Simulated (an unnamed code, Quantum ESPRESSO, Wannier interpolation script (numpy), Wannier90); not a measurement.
# Berry curvature and Hall response of MnHg, part 2 of 3

Aim: the intrinsic anomalous Hall and Nernst conductivities of MnHg, and how far they are converged.

Quantum ESPRESSO and Wannier90; PBE, plane waves, spinors with spin–orbit coupling; Wannier interpolation.

So far. Step 2 (The state with spin–orbit coupling): The run ends ferromagnetic, in the typed pattern.

## Step 7: Check of the interpolation

Level of this step: PBE plane-wave DFT on spinors with spin-orbit coupling, PseudoDojo norm-conserving fully relativistic potentials; Wannier interpolation (Wannier90).

Before any sum the model is held against the path.

w.win

```
(the same file with)
geninterp = true
```

The run is started by

```console
> OMP_NUM_THREADS=1 postw90.x w > geninterp.out
```

The program printed:

```text
[excerpt: banners, tables of k-points and intermediate centres left out]
                                    SYSTEM
                                    ------
                              Lattice Vectors (Ang)
                    a_1     3.288000   0.000000   0.000000
                    a_2     0.000000   3.288000   0.000000
                    a_3     0.000000   0.000000   3.313000
                   Unit Cell Volume:      35.81666  (Ang^3)
                        Reciprocal-Space Vectors (Ang^-1)
                    b_1     1.910944   0.000000   0.000000
                    b_2     0.000000   1.910944   0.000000
                    b_3     0.000000   0.000000   1.896524
 *----------------------------------------------------------------------------*
 |   Site       Fractional Coordinate          Cartesian Coordinate (Ang)     |
 +----------------------------------------------------------------------------+
 | mn   1   0.50000   0.50000   0.50000   |    1.64400   1.64400   1.65650    |
 | hg   1   0.00000   0.00000   0.00000   |    0.00000   0.00000   0.00000    |
 *----------------------------------------------------------------------------*
 *-------------------------------- POSTW90 -----------------------------------*
 |  Number of Wannier Functions               :                36             |
 |  Number of electrons per state             :                 1             |
 |  Scissor shift applied to conduction bands :             0.000             |
 |  Number of valence bands                   :       not defined             |
 |  Fermi energy (eV)                         :             0.000             |
 |  Output verbosity (1=low, 5=high)          :                 1             |
 |  Timing Level (1=low, 5=high)              :                 1             |
[... cut ...]
 *----------------------------------------------------------------------------*
 *----------------------------------------------------------------------------*
 *------------------------Generic Band Interpolation--------------------------*
 |  Compute Properties at given k-points      :                 T             |
 |  Calculate band gradients                  :                 F             |
 |  Write data into a single file             :                 T             |
 *----------------------------------------------------------------------------*
 *---------------------------------- K-MESH ----------------------------------*
 +----------------------------------------------------------------------------+
 |                    Distance to Nearest-Neighbour Shells                    |
 |                    ------------------------------------                    |
 |          Shell             Distance (Ang^-1)          Multiplicity         |
 |          -----             -----------------          ------------         |
 +----------------------------------------------------------------------------+
 | The b-vectors are chosen automatically                                     |
 | The following shells are used:                       1,  2                 |
 +----------------------------------------------------------------------------+
 |                        Shell   # Nearest-Neighbours                        |
 |                        -----   --------------------                        |
 |                          1               2                                 |
 |                          2               4                                 |
 +----------------------------------------------------------------------------+
 | Completeness relation is fully satisfied [Eq. (B1), PRB 56, 12847 (1997)]  |
 +----------------------------------------------------------------------------+
 |                  b_k Vectors (Ang^-1) and Weights (Ang^2)                  |
 |                  ----------------------------------------                  |
 |            No.         b_k(x)      b_k(y)      b_k(z)        w_b           |
 |            ---        --------------------------------     --------        |
 +----------------------------------------------------------------------------+
 |                           b_k Directions (Ang^-1)                          |
 |                           -----------------------                          |
 |            No.           x           y           z                         |
 |            ---        --------------------------------                     |
 +----------------------------------------------------------------------------+
 Reading restart information from file w.chk :
 written on   at 19:39:52 ... done
 *---------------------------------------------------------------------------*
 |                      Generic Band Interpolation routines                  |
 *---------------------------------------------------------------------------*
 |                                All done.                                  |
 *---------------------------------------------------------------------------*
 *===========================================================================*
 *===========================================================================*
 All done: postw90 exiting
```

Wannier model against the run's bands. The electronic bands at the labelled points (eV, zero at the Fermi level; # counts the bands kept):

```tsv
point	#6	#7	#8	#9	#10	#11	#12	#13
Γ	-2.29	-2.24	0.30	0.33	1.45	1.50	1.52	4.55
halfway	-2.70	-2.40	-0.65	0.12	0.46	0.82	0.84	1.38
X	-3.04	-3.02	-2.53	-1.78	-0.09	0.34	0.38	1.27
halfway	-2.62	-2.61	-2.41	-1.70	0.05	0.35	0.84	1.29
M	-2.26	-2.18	-1.97	-1.51	-1.24	0.53	0.57	1.31
halfway	-2.77	-2.30	-0.55	-0.22	0.48	0.76	1.36	1.46
Γ	-2.29	-2.24	0.30	0.33	1.45	1.50	1.52	4.55
halfway	-2.64	-2.41	-0.71	0.10	0.29	0.83	0.89	1.39
Z	-3.05	-2.96	-2.52	-1.85	-0.11	0.30	0.46	1.29
halfway	-2.62	-2.59	-2.40	-1.77	0.04	0.32	0.88	1.30
R	-2.26	-2.13	-2.13	-1.40	-1.40	0.47	0.53	1.32
```

The same for DFT:

```tsv
point	#6	#7	#8	#9	#10	#11	#12	#13
Γ	-2.29	-2.24	0.30	0.33	1.45	1.50	1.52	3.89
X	-3.04	-3.02	-2.53	-1.78	-0.09	0.34	0.38	1.27
M	-2.26	-2.18	-1.97	-1.51	-1.24	0.53	0.57	1.31
Γ	-2.29	-2.24	0.30	0.33	1.45	1.50	1.52	3.89
Z	-3.05	-2.96	-2.52	-1.85	-0.11	0.30	0.46	1.29
R	-2.26	-2.13	-2.13	-1.40	-1.40	0.47	0.53	1.32
```

This step gave:

```
miss along the path near the Fermi energy, r.m.s.  : 0.0203 eV
miss along the path near the Fermi energy, largest : 0.1481 eV
```

## Step 8: Hall conductivity by postw90

postw90 sums the same curvature point by point at zero temperature, here on a coarse mesh as a check of size and sign.

w.win

```
(the same file with)
berry = true
berry_task = ahc
berry_kmesh = 12 12 12
berry_curv_adpt_kmesh = 5
berry_curv_adpt_kmesh_thresh = 50
fermi_energy_min = 15.7069
fermi_energy_max = 17.7069
fermi_energy_step = 0.1
```

The run is started by

```console
> OMP_NUM_THREADS=1 mpirun -n 2 postw90.x w > ahc.out
```

The program printed:

```text
[excerpt: banners, tables of k-points and intermediate centres left out]
                                    SYSTEM
                                    ------
                              Lattice Vectors (Ang)
                    a_1     3.288000   0.000000   0.000000
                    a_2     0.000000   3.288000   0.000000
                    a_3     0.000000   0.000000   3.313000
                   Unit Cell Volume:      35.81666  (Ang^3)
                        Reciprocal-Space Vectors (Ang^-1)
                    b_1     1.910944   0.000000   0.000000
                    b_2     0.000000   1.910944   0.000000
                    b_3     0.000000   0.000000   1.896524
 *----------------------------------------------------------------------------*
 |   Site       Fractional Coordinate          Cartesian Coordinate (Ang)     |
 +----------------------------------------------------------------------------+
 | mn   1   0.50000   0.50000   0.50000   |    1.64400   1.64400   1.65650    |
 | hg   1   0.00000   0.00000   0.00000   |    0.00000   0.00000   0.00000    |
 *----------------------------------------------------------------------------*
 *-------------------------------- POSTW90 -----------------------------------*
 |  Number of Wannier Functions               :                36             |
 |  Number of electrons per state             :                 1             |
 |  Scissor shift applied to conduction bands :             0.000             |
 |  Number of valence bands                   :       not defined             |
 |  Fermi energy     :      21 steps from   15.707 to   17.707 eV             |
 |  Output verbosity (1=low, 5=high)          :                 1             |
 |  Timing Level (1=low, 5=high)              :                 1             |
[... cut ...]
 ==========    -2.9645    11.6088  -213.2408
 Fermi energy (ev):   16.7069
  Points triggering refinement:    2( 0.12%)
 AHC (S/cm)       x          y          z
 ==========    27.1142    16.2030  -107.4248
 Fermi energy (ev):   16.8069
  Points triggering refinement:   31( 1.79%)
 AHC (S/cm)       x          y          z
 ==========    -7.4264    23.7836    78.2695
 Fermi energy (ev):   16.9069
  Points triggering refinement:   18( 1.04%)
 AHC (S/cm)       x          y          z
 ==========    25.4330     9.7278  -354.1313
 Fermi energy (ev):   17.0069
  Points triggering refinement:    2( 0.12%)
 AHC (S/cm)       x          y          z
 ==========     2.8650    40.9481   -28.2148
 Fermi energy (ev):   17.1069
  Points triggering refinement:    4( 0.23%)
 AHC (S/cm)       x          y          z
 ==========     6.0670     2.0176  -305.8171
 Fermi energy (ev):   17.2069
  Points triggering refinement:    8( 0.46%)
 AHC (S/cm)       x          y          z
 ==========    16.1567   -20.0960  -157.7738
 Fermi energy (ev):   17.3069
  Points triggering refinement:    6( 0.35%)
 AHC (S/cm)       x          y          z
 ==========     8.9804     3.1424  -186.7191
 Fermi energy (ev):   17.4069
  Points triggering refinement:    2( 0.12%)
 AHC (S/cm)       x          y          z
 ==========    13.6690   -10.0582    77.5890
 Fermi energy (ev):   17.5069
  Points triggering refinement:   25( 1.45%)
 AHC (S/cm)       x          y          z
 ==========     7.4560   -26.7563   418.5880
 Fermi energy (ev):   17.6069
  Points triggering refinement:   12( 0.69%)
 AHC (S/cm)       x          y          z
 ==========    20.6046    -4.0042   319.8629
 Fermi energy (ev):   17.7069
  Points triggering refinement:   16( 0.93%)
 AHC (S/cm)       x          y          z
 ==========    -2.7403    -6.3635   291.1062
 *===========================================================================*
 *===========================================================================*
 All done: postw90 exiting
```

T = 0 K, mesh [12, 12, 12]. Table of anomalous Hall conductivity by shift of the Fermi energy, zero at the Fermi energy typed for the model:

```tsv
shift of the Fermi energy (eV)	yz (S/cm)	zx (S/cm)	xy (S/cm)
-1.000	-5.3	4.1	-223
-0.900	-7.7	-5	-164
-0.800	-4	17.6	-467
-0.700	-4.7	-3.9	-275
-0.600	3.1	4.4	-296
-0.500	3.7	20.3	-170
-0.400	-9.2	20.5	-165
-0.300	-2.3	14	-112
-0.200	12.7	-5.3	-297
-0.100	-3	11.6	-213
0.000	27.1	16.2	-107
0.100	-7.4	23.8	78.3
0.200	25.4	9.7	-354
0.300	2.9	40.9	-28.2
0.400	6.1	2	-306
0.500	16.2	-20.1	-158
0.600	9	3.1	-187
0.700	13.7	-10.1	77.6
0.800	7.5	-26.8	419
0.900	20.6	-4	320
1.000	-2.7	-6.4	291
```

The scan is centred on the Fermi energy typed for the model. At zero temperature and on this coarse mesh it is a rough check: at zero shift it gives (27, 16, -107) S/cm, and the dense sum at 300 K, made further on, gives (0, 0, 15) at a Fermi energy moved by -69 meV. The two lie far apart, so the check confirms nothing.

(Part 2 of 3 ends here.)

[Logs and program files are shortened in this print: banners, set-up blocks, solver, clock and traceback lines can be left out without a mark of their own.]

[Logs are printed without paths, hosts, clocks, repeated set-up lines and the standing remarks that a program may print on its own settings, such as how far it seeks lower states.]

[Hosts, paths, dates, database ids (printed as entryN), source tags and the programs' standing remarks are cut or masked in the printed files.]

[Where a cell is said to come from a database of computed structures, the database is the Materials Project.]

[Lattice constants of own cells that a recipe calls measured were typed without a cited source.]

[This study's Quantum ESPRESSO runs used version 7.5.]
